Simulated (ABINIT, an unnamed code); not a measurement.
# Excitons of BaZnBO3F (P-6): kernels and approximations, part 2 of 3

Wanted: excitons and ε₂ of BaZnBO3F (P-6), with cost.

ABINIT 10.8.3 and the unnamed code; LDA and many-body steps on it, plane waves. Known limits of the many-body steps: not at the basis limit; d shell near the gap, gap tends to lie low; no spin-orbit coupling; coarse k mesh; bindings not settled in the k mesh.

So far. Step 4 (Self-energy, 3×3×2 mesh, 75 bands, screening to 98 eV): The gap on the mesh goes from 3.59 eV to 5.82 eV, a correction of +2.23 eV. Step 5 (Triplet (no exchange term)): The lowest triplet lies at 5.332 eV; without spin-orbit coupling triplets are dark, so no spectrum is read.

### Step 6. Beyond Tamm-Dancoff

Level of this step: Bethe-Salpeter equation on LDA with a scissors shift, plane waves, norm-conserving pseudopotentials (ABINIT).

The input, run.abi:

```
acell 3*1.0 Angstrom
rprim 
  5.065789999979 0.000000000005 0.000000000000
  -2.532894999994 4.387102830216 0.000000000000
  0.000000000000 0.000000000000 4.279990000000
ntypat 5
znucl 56 30 5 8 9
natom 7
typat 1 2 3 4 4 4 5
xred 
  0.000000000000 0.000000000000 0.000000000000
  0.333333333333 0.666666666667 0.500000000000
  0.666666666667 0.333333333333 0.500000000000
  0.386200000000 0.313000000000 0.500000000000
  0.926800000000 0.613800000000 0.500000000000
  0.687000000000 0.073200000000 0.500000000000
  0.333333333333 0.666666666667 0.000000000000
pp_dirpath "pseudos"
pseudos "Ba.upf, Zn.upf, B.upf, O.upf, F.upf"
ecut 36
ngkpt 3 3 2
nshiftk 1
shiftk 0 0 0
kptopt 1
chksymbreak 0
istwfk *1
occopt 1
irdwfk 1
optdriver 99
bs_calctype 1
mbpt_sciss 2.233 eV
bs_loband 21
nband 32
bs_exchange_term 1
bs_coulomb_term 11
bs_coupling 1
bs_algorithm 1
bs_freq_mesh 0 10 0.1 eV
zcut 0.15 eV
ecuteps 3.6
ecutwfn 18
inclvkb 2
irdscr 1
indata_prefix "in"
outdata_prefix "out"
tmpdata_prefix "tmp"
```

Started as:

```console
OMP_NUM_THREADS=1 mpirun -n 4 abinit run.abi > log
```

Numbers of over 12 decimals in the logs are rounded to 6 here.

The log of the run:

```text
.Version 10.8.3 of ABINIT. v10.8.2 released Aug 2026.

 Symmetries : space group P-6 (#174); Bravais hP (primitive hexag.)
[... echo of the input left out ...]
== DATASET  1 ==================================================================
-   mpi_nproc: 4, omp_nthreads: 1 (-1 if OMP is not activated)

--- !DatasetInfo
iteration_state: {dtset: 1, }
dimensions: {natom: 7, nkpt: 6, mband: 32, nsppol: 1, nspinor: 1, nspden: 1, mpw: 2367, }
cutoff_energies: {ecut:  18.0, pawecutdg:  -1.0, }
electrons: {nelect:   5.80000000E+01, charge:   0.00000000E+00, occopt:   1.00000000E+00, tsmear:   1.00000000E-02, }

 Exciton: Calculation of dielectric properties by solving the Bethe-Salpeter equation
 in frequency domain and reciprocal space on a transitions basis set.
 Based on a program developed by L. Reining, V. Olevano, F. Sottile,
 S. Albrecht, and G. Onida. Incorporated in ABINIT by M. Giantomassi.

.Using double precision arithmetic ; gwpc =  8

[... cell and pseudopotentials left out ...]
--------------------------------------------------------------------------------

 ==== K-mesh for the wavefunctions ====
 Number of points in the irreducible wedge :     6
[... list of points left out ...]
 Together with  6 symmetry operations and time-reversal symmetry
 yields    18 points in the full Brillouin Zone.

 ==== Q-mesh for the screening function ====
 Number of points in the irreducible wedge :     6
[... list of points left out ...]
 Together with  6 symmetry operations and time-reversal symmetry
 yields    18 points in the full Brillouin Zone.

 vcoul_init : cutoff-mode = AUXILIARY_FUNCTION
 q-points for optical limit:   1
     1)      0.000010    0.000020    0.000030
 setmesh: FFT mesh size selected  =    24x   24x   24
          total number of points  =        13824

[...]
q = (  0.000000  0.000000  1.287247) [r.l.u.]
 q = (  1.523583 -0.761792  0.000000) [r.l.u.]
 q = (  0.000000  1.319462  0.000000) [r.l.u.]
 q = (  0.000000  0.000000  1.287247) [r.l.u.]
 Number of electrons calculated from density =   57.7708; Expected =   58.0000
 average of density, n =  0.090000
 r_s =    1.3843
 omega_plasma =   28.9386 [eV]

. Writing resonant excitonic Hamiltonian on file out_BSR; file size=   0.00 [Gb].
. Writing coupling excitonic Hamiltonian on file out_BSC; file size=   0.00 [Gb].
. Direct diagonalization of the full excitonic Hamiltonian, Matrix size= 972
. Using LAPACK sequential version to solve FHv = ev with H positive definite.
 First excitonic eigenvalue:    5.38 [eV].
 Last  excitonic eigenvalue:   12.52 [eV].

 GW  direct gap       6.42  0.00 [eV]
 EXC direct gap       5.38  0.00 [eV]
 EXC binding energy   1.04  0.00 [eV]

 Excitonic eigenvalues up to the GW energy gap [eV]
487 (  5.38  0.00)
488 (  5.39  0.00)
489 (  5.72  0.00)
[...]
496 (  6.41  0.00)
497 (  6.41  0.00)

 Macroscopic dielectric function:
 omega [eV] <KS_RPA_nlf>  <GW_RPA_nlf>  <BSE>
   0.0000   1.6468   0.0000   1.4905   0.0000   1.5852  -0.0000
   0.1000   1.6469   0.0004   1.4906   0.0002   1.5853   0.0003
   0.2000   1.6473   0.0008   1.4907   0.0003   1.5856   0.0006
[...]
0.8000   1.6559   0.0035   1.4942   0.0014   1.5919   0.0025
   0.9000   1.6584   0.0040   1.4952   0.0016   1.5937   0.0029

 Writing KS-RPA macroscopic dielectric function without local fields to file: out_RPA_NLF_MDF
 Writing GW-RPA macroscopic dielectric function without local fields to file: out_GW_NLF_MDF
 Writing EXC Macroscopic dielectric function to file: out_EXC_MDF

== END DATASET(S) ==============================================================
================================================================================

 -outvars: echo values of variables after computation  --------
           etotal      0.0000000000E+00
            nband          32
             nkpt           6
          spgroup         174
 [... the other variables as echoed above ...]

 Calculation completed.
```

Hardware: 4 MPI ranks of Intel Xeon Platinum 8259CL at 2.50GHz (Skylake/Cascade Lake), shared host.

This step gave:

```
direct gap of the transition levels              : 6.421 eV
transitions in the window                        : 486
lowest state                                     : 5.38 eV
binding of the lowest state below the direct gap : 1.041 eV
Coulomb term of one mesh cell                    : 1.180 eV
```

The binding is 0.88 times the screened Coulomb term of one mesh cell (1.18 eV), so it is not shown settled.

The lowest state lies at 5.380 eV, 1.041 eV under the direct gap.

The ε₂ has structure finer than the step of the table below, so its rows give means over 0.5 eV, whole bins alone (the curve runs from 0 to 10 eV). Peaks (eV: height): BSE 5.40: 1.08, 7.70: 2.81, 8.70: 2.64; no electron-hole interaction 6.40: 0.588, 8.80: 2.14; Kohn-Sham, no shift 4.20: 0.595, 6.60: 2.23, 7.80: 3.39, 9.00: 1.52.

Mean over the three Cartesian directions of q; broadening 0.15 eV; transition window only. Limits: finite bands, cutoff and mesh; d shell near the gap, gap tends to lie low; no spin-orbit coupling; coarse k mesh; exciton not shown settled in the k mesh. Table of ε₂ by photon energy; means over each step:

```csv
photon energy (eV),BSE,no electron-hole interaction,"Kohn-Sham, no shift"
0.5,0.00156,8.7e-4,0.00216
1.0,0.00323,0.00177,0.00447
1.5,0.00511,0.00278,0.00724
2.0,0.00737,0.00389,0.0108
2.5,0.0103,0.00517,0.0161
3.0,0.0142,0.00674,0.0255
3.5,0.0203,0.00878,0.0530
4.0,0.0313,0.0115,0.300
4.5,0.0584,0.0155,0.231
5.0,0.242,0.0222,0.303
5.5,0.644,0.0371,0.383
6.0,0.298,0.120,0.879
6.5,0.701,0.374,1.78
7.0,1.47,0.192,1.86
7.5,2.24,0.357,2.85
8.0,1.95,0.580,2.56
8.5,2.23,1.35,0.945
9.0,2.01,1.80,1.18
9.5,0.875,2.42,0.468
```

### Step 7. Dielectric constant by perturbation theory

This step: unnamed code; DFT, LDA, linear response to an electric field, plane waves, PAW.

ε∞ sets how strongly the crystal screens. Perturbation theory gives it with local fields and without a sum over empty bands.

The input, input.yaml:

```yaml
crystal:
  lattice:
    - [5.06579, 0.0, 0.0]
    - [-2.532895, 4.3871028302, 0.0]
    - [0.0, 0.0, 4.27999]
  atoms:
    - { symbol: Ba, position: [0.0, 0.0, 0.0] }
    - { symbol: Zn, position: [0.3333333333, 0.6666666667, 0.5] }
    - { symbol: B, position: [0.6666666667, 0.3333333333, 0.5] }
    - { symbol: O, position: [0.3862, 0.313, 0.5] }
    - { symbol: O, position: [0.9268, 0.6138, 0.5] }
    - { symbol: O, position: [0.687, 0.0732, 0.5] }
    - { symbol: F, position: [0.3333333333, 0.6666666667, 0.0] }
kpoints:
  mp_grid: { grid: [6, 6, 6] }
hamiltonian:
  xc: lda
scf:
  occupations: { method: fixed }
dielectric: {}
```

Started as:

```console
dft run input.yaml --threads 4 --pin off --max-ram 5529MiB --backend cpu --events-out ev --progress --plain --runs-dir out
```

The log of the run:

```text
Engine: dft, x86_64-unknown-linux-gnu
Pseudopotentials: kind: paw
Pseudopotential: Ba, paw, valence charge 10, recommended cutoff 420 eV (normal), Ba.paw
Pseudopotential: Zn, paw, valence charge 12, recommended cutoff 420 eV (normal), Zn.paw
Pseudopotential: B, paw, valence charge 3, recommended cutoff 420 eV (normal), B.paw
Pseudopotential: O, paw, valence charge 6, recommended cutoff 420 eV (normal), O.paw
[...]
site 2:
[...]
site 3:
[...]
site 4:
[...]
site 5:
[...]
0.00000    0.00000   -1.24007
    site 6:
        -1.14722    0.02972    0.00000
        -0.02972   -1.14722    0.00000
         0.00000    0.00000   -1.77866
  Z* charge neutrality: 2.534e-5 e pre-enforcement
  k-mesh period / interband length: 30.4 Å / 1.23 Å = 24.67 at k = (0.0000, 0.0000, 0.0000), direct gap 4.163 eV — 14 or more, which is no proof of convergence
[key lines of the parts left out:]
SCF converged after 11 iterations
Free energy (F): -11643.233615 eV
Fermi energy:    5.864203 eV
```

Elapsed: 74 s, on 4 threads; peak memory 1.7 GiB; 4.6 min of CPU time.

The field response gives a mean ε∞ of 3.10, which the model screening below takes as its input.

### Step 8. Model screening

This step: ABINIT 10.8.3; Bethe-Salpeter equation on LDA with a scissors shift, plane waves, norm-conserving pseudopotentials.

Edit run.abi of step 6 so:

```diff
@@ -31,9 +31,9 @@
 mbpt_sciss 2.233 eV
-bs_loband 21
-nband 32
+bs_loband 16
+nband 36
 bs_exchange_term 1
-bs_coulomb_term 11
-bs_coupling 1
-bs_algorithm 1
-bs_freq_mesh 0 10 0.1 eV
+bs_coulomb_term 21
+bs_coupling 0
+bs_algorithm 2
+bs_freq_mesh 0 12 0.1 eV
 zcut 0.15 eV
@@ -42,3 +42,6 @@
 inclvkb 2
-irdscr 1
+mdf_epsinf 3.1
+irdden 1
+bs_haydock_niter 300
+bs_haydock_tol -0.02 0
 indata_prefix "in"
```

Started as:

```console
OMP_NUM_THREADS=1 mpirun -n 4 abinit run.abi > log
```

The log of the run:

```text
.Version 10.8.3 of ABINIT. v10.8.2 released Aug 2026.

 Symmetries : space group P-6 (#174); Bravais hP (primitive hexag.)
[... echo of the input left out ...]
== DATASET  1 ==================================================================
-   mpi_nproc: 4, omp_nthreads: 1 (-1 if OMP is not activated)

--- !DatasetInfo
iteration_state: {dtset: 1, }
dimensions: {natom: 7, nkpt: 6, mband: 36, nsppol: 1, nspinor: 1, nspden: 1, mpw: 2367, }
cutoff_energies: {ecut:  18.0, pawecutdg:  -1.0, }
electrons: {nelect:   5.80000000E+01, charge:   0.00000000E+00, occopt:   1.00000000E+00, tsmear:   1.00000000E-02, }

 Exciton: Calculation of dielectric properties by solving the Bethe-Salpeter equation
 in frequency domain and reciprocal space on a transitions basis set.
 Based on a program developed by L. Reining, V. Olevano, F. Sottile,
 S. Albrecht, and G. Onida. Incorporated in ABINIT by M. Giantomassi.

.Using double precision arithmetic ; gwpc =  8

[... cell and pseudopotentials left out ...]
--------------------------------------------------------------------------------

 ==== K-mesh for the wavefunctions ====
 Number of points in the irreducible wedge :     6
[... list of points left out ...]
 Together with  6 symmetry operations and time-reversal symmetry
 yields    18 points in the full Brillouin Zone.

 ==== Q-mesh for the screening function ====
 Number of points in the irreducible wedge :     6
[... list of points left out ...]
 Together with  6 symmetry operations and time-reversal symmetry
 yields    18 points in the full Brillouin Zone.

 vcoul_init : cutoff-mode = AUXILIARY_FUNCTION
 q-points for optical limit:   1
     1)      0.000010    0.000020    0.000030
 setmesh: FFT mesh size selected  =    24x   24x   24
          total number of points  =        13824

[...]
q = (  1.319462  0.000000  0.000000) [r.l.u.]
 q = (  0.000000  1.319462  0.000000) [r.l.u.]
 q = (  0.000000  0.000000  1.287247) [r.l.u.]
 q = (  1.523583 -0.761792  0.000000) [r.l.u.]
 q = (  0.000000  1.319462  0.000000) [r.l.u.]
 q = (  0.000000  0.000000  1.287247) [r.l.u.]
 Number of electrons calculated from density =   57.7708; Expected =   58.0000
 average of density, n =  0.090000
 r_s =    1.3843
 omega_plasma =   28.9386 [eV]

. Writing resonant excitonic Hamiltonian on file out_BSR; file size=   0.02 [Gb].
 Writing KS-RPA macroscopic dielectric function without local fields to file: out_RPA_NLF_MDF
 Writing GW-RPA macroscopic dielectric function without local fields to file: out_GW_NLF_MDF
 >>> Haydock algorithm converged twice within haydock_tol=  -2.00E-02 after 150 iterations.
 >>> Haydock algorithm converged twice within haydock_tol=  -2.00E-02 after 139 iterations.
 >>> Haydock algorithm converged twice within haydock_tol=  -2.00E-02 after 132 iterations.
 >>> Haydock algorithm converged twice within haydock_tol=  -2.00E-02 after 136 iterations.
 >>> Haydock algorithm converged twice within haydock_tol=  -2.00E-02 after 139 iterations.
 >>> Haydock algorithm converged twice within haydock_tol=  -2.00E-02 after 129 iterations.
 Writing EXC Macroscopic dielectric function to file: out_EXC_MDF

 Macroscopic dielectric function:
 omega [eV] <KS_RPA_nlf>  <GW_RPA_nlf>  <BSE>
   0.0000   2.1807   0.0000   1.9226   0.0000   2.1136   0.0000
   0.1000   2.1809   0.0006   1.9227   0.0003   2.1137   0.0005
   0.2000   2.1815   0.0012   1.9230   0.0005   2.1142   0.0010
[...]
0.8000   2.1938   0.0050   1.9284   0.0022   2.1242   0.0040
   0.9000   2.1973   0.0057   1.9299   0.0025   2.1270   0.0046

== END DATASET(S) ==============================================================
================================================================================

 -outvars: echo values of variables after computation  --------
           etotal      0.0000000000E+00
            nband          36
             nkpt           6
          spgroup         174
 [... the other variables as echoed above ...]

 Calculation completed.
```

Hardware: 4 MPI ranks.

This step gave:

| Quantity | Value |
| --- | --- |
| direct gap of the transition levels | 6.421 eV |
| transitions in the window | 1764 |
| Coulomb term of one mesh cell | 1.104 eV |

### Step 9. Empty states on the mesh, 3×3×4 mesh, 48 bands

This step: DFT, LDA, plane waves, norm-conserving pseudopotentials.

Edit run.abi of step 8 so:

```diff
@@ -20,28 +20,15 @@
 ecut 36
-ngkpt 3 3 2
+ngkpt 3 3 4
 nshiftk 1
-shiftk 0 0 0
-kptopt 1
+shiftk 0.11 0.21 0.31
+kptopt 3
 chksymbreak 0
+iscf -2
+irdden 1
 istwfk *1
-occopt 1
-irdwfk 1
-optdriver 99
-bs_calctype 1
-mbpt_sciss 2.233 eV
-bs_loband 16
-nband 36
-bs_exchange_term 1
-bs_coulomb_term 21
-bs_coupling 0
-bs_algorithm 2
-bs_freq_mesh 0 12 0.1 eV
-zcut 0.15 eV
-ecuteps 3.6
-ecutwfn 18
-inclvkb 2
-mdf_epsinf 3.1
-irdden 1
-bs_haydock_niter 300
-bs_haydock_tol -0.02 0
+nband 48
+nbdbuf 4
+tolwfr 1e-09
+nstep 60
+prtvol 0
 indata_prefix "in"
```

The log of the run:

```text
.Version 10.8.3 of ABINIT. v10.8.2 released Aug 2026.

 Symmetries : space group P-6 (#174); Bravais hP (primitive hexag.)
[... echo of the input left out ...]
== DATASET  1 ==================================================================
-   mpi_nproc: 4, omp_nthreads: 1 (-1 if OMP is not activated)

--- !DatasetInfo
iteration_state: {dtset: 1, }
dimensions: {natom: 7, nkpt: 36, mband: 48, nsppol: 1, nspinor: 1, nspden: 1, mpw: 6650, }
cutoff_energies: {ecut:  36.0, pawecutdg:  -1.0, }
[...]
0.36822    0.39369    0.40655    0.41832    0.44474    0.53868    0.54722    0.55424
   0.62018    0.64952    0.65419    0.67309    0.67732    0.72159    0.73099    0.74192
 prteigrs : prtvol=0 or 1, do not print more k-points.

== END DATASET(S) ==============================================================
================================================================================

 -outvars: echo values of variables after computation  --------
            nband          48
             nkpt          36
          spgroup         174
 [... the other variables as echoed above ...]

 Calculation completed.
```

Numbers from this step:

| Item | Value |
| --- | --- |
| gap | 3.871 eV |
| k of the valence top | 0.37, 0.4033, 0.0775 |
| k of the conduction bottom | 0.0367, 0.07, 0.0775 |
| least direct gap | 4.439 eV |
| k points computed | 36 |
| lowest point of the top converged band, above the valence top | 13.98 eV |

On this mesh the gap is 3.871 eV.

### Step 10. Denser, shifted k mesh (3×3×4)

This step: Bethe-Salpeter equation on LDA with a scissors shift, plane waves, norm-conserving pseudopotentials.

Edit run.abi of step 9 so:

```diff
@@ -25,10 +25,23 @@
 chksymbreak 0
-iscf -2
+istwfk *1
+occopt 1
+irdwfk 1
+optdriver 99
+bs_calctype 1
+mbpt_sciss 2.233 eV
+bs_loband 16
+nband 37
+bs_exchange_term 1
+bs_coulomb_term 21
+bs_coupling 0
+bs_algorithm 2
+bs_freq_mesh 0 13 0.1 eV
+zcut 0.15 eV
+ecuteps 3
+ecutwfn 18
+inclvkb 2
+mdf_epsinf 3.1
 irdden 1
-istwfk *1
-nband 48
-nbdbuf 4
-tolwfr 1e-09
-nstep 60
-prtvol 0
+bs_haydock_niter 300
+bs_haydock_tol -0.02 0
 indata_prefix "in"
```

The log of the run:

```text
.Version 10.8.3 of ABINIT. v10.8.2 released Aug 2026.

 Symmetries : space group P-6 (#174); Bravais hP (primitive hexag.)
[... echo of the input left out ...]
== DATASET  1 ==================================================================
-   mpi_nproc: 4, omp_nthreads: 1 (-1 if OMP is not activated)

--- !DatasetInfo
iteration_state: {dtset: 1, }
dimensions: {natom: 7, nkpt: 36, mband: 37, nsppol: 1, nspinor: 1, nspden: 1, mpw: 2360, }
cutoff_energies: {ecut:  18.0, pawecutdg:  -1.0, }
[...]
0.1000   2.2631   0.0006   1.9913   0.0003   2.2225   0.0005
   0.2000   2.2637   0.0012   1.9916   0.0006   2.2230   0.0011
[...]
0.8000   2.2761   0.0050   1.9972   0.0023   2.2341   0.0045
   0.9000   2.2797   0.0057   1.9989   0.0026   2.2372   0.0051

== END DATASET(S) ==============================================================
================================================================================

 -outvars: echo values of variables after computation  --------
           etotal      0.0000000000E+00
            nband          37
             nkpt          36
          spgroup         174
 [... the other variables as echoed above ...]

 Calculation completed.
```

Numbers from this step:

```yaml
direct_gap_of_the_transition_levels: 6.673 eV
transitions_in_the_window: 4032
coulomb_term_of_one_mesh_cell: 0.8765 eV
```

### Step 11. Empty states on the mesh, 3×3×4 mesh, 48 bands

This step: DFT, LDA, plane waves, norm-conserving pseudopotentials.

Edit run.abi of step 10 so:

```diff
@@ -25,23 +25,10 @@
 chksymbreak 0
+iscf -2
+irdden 1
 istwfk *1
-occopt 1
-irdwfk 1
-optdriver 99
-bs_calctype 1
-mbpt_sciss 2.233 eV
-bs_loband 16
-nband 37
-bs_exchange_term 1
-bs_coulomb_term 21
-bs_coupling 0
-bs_algorithm 2
-bs_freq_mesh 0 13 0.1 eV
-zcut 0.15 eV
-ecuteps 3
-ecutwfn 18
-inclvkb 2
-mdf_epsinf 3.1
-irdden 1
-bs_haydock_niter 300
-bs_haydock_tol -0.02 0
+nband 48
+nbdbuf 4
+tolwfr 1e-09
+nstep 60
+prtvol 0
 indata_prefix "in"
```

The log of the run:

```text
.Version 10.8.3 of ABINIT. v10.8.2 released Aug 2026.

 Symmetries : space group P-6 (#174); Bravais hP (primitive hexag.)
[... echo of the input left out ...]
== DATASET  1 ==================================================================
-   mpi_nproc: 4, omp_nthreads: 1 (-1 if OMP is not activated)

--- !DatasetInfo
iteration_state: {dtset: 1, }
dimensions: {natom: 7, nkpt: 36, mband: 48, nsppol: 1, nspinor: 1, nspden: 1, mpw: 6650, }
cutoff_energies: {ecut:  36.0, pawecutdg:  -1.0, }
[...]
0.36822    0.39369    0.40655    0.41832    0.44474    0.53868    0.54722    0.55424
   0.62018    0.64952    0.65419    0.67309    0.67732    0.72159    0.73099    0.74192
 prteigrs : prtvol=0 or 1, do not print more k-points.

== END DATASET(S) ==============================================================
================================================================================

 -outvars: echo values of variables after computation  --------
            nband          48
             nkpt          36
          spgroup         174
 [... the other variables as echoed above ...]

 Calculation completed.
```

This step gave:

| Property | Result |
| --- | --- |
| gap | 3.871 eV |
| k of the valence top | 0.37, 0.4033, 0.0775 |
| k of the conduction bottom | 0.0367, 0.07, 0.0775 |
| least direct gap | 4.439 eV |
| k points computed | 36 |
| lowest point of the top converged band, above the valence top | 13.98 eV |

On this mesh the gap is 3.871 eV.

(Continued in part 3 of 3.)

[Paths, hosts, dates, memory and timing lines, banners, echoed tables and standing remarks are left out of the program output.]

[Logs are printed without paths, hosts, clocks, repeated set-up lines and the standing remarks that a program may print on its own settings, such as how far it seeks lower states.]

[Runs of the session that timed out or met a known fault of the program may be left out.]

[Hosts, paths, dates, database ids (printed as entryN), source tags and the programs' standing remarks are cut or masked in the printed files.]

[G0W0 gaps are taken among the corrected bands and points alone; a level outside them can change the order at an edge.]

[Where the unnamed code stands beside ABINIT at settings called matched, ABINIT's density can come from a denser mesh and the files from another edition; pairs whose starting gaps differed by over 0.03 eV were left out, so agreement reads better than it is.]
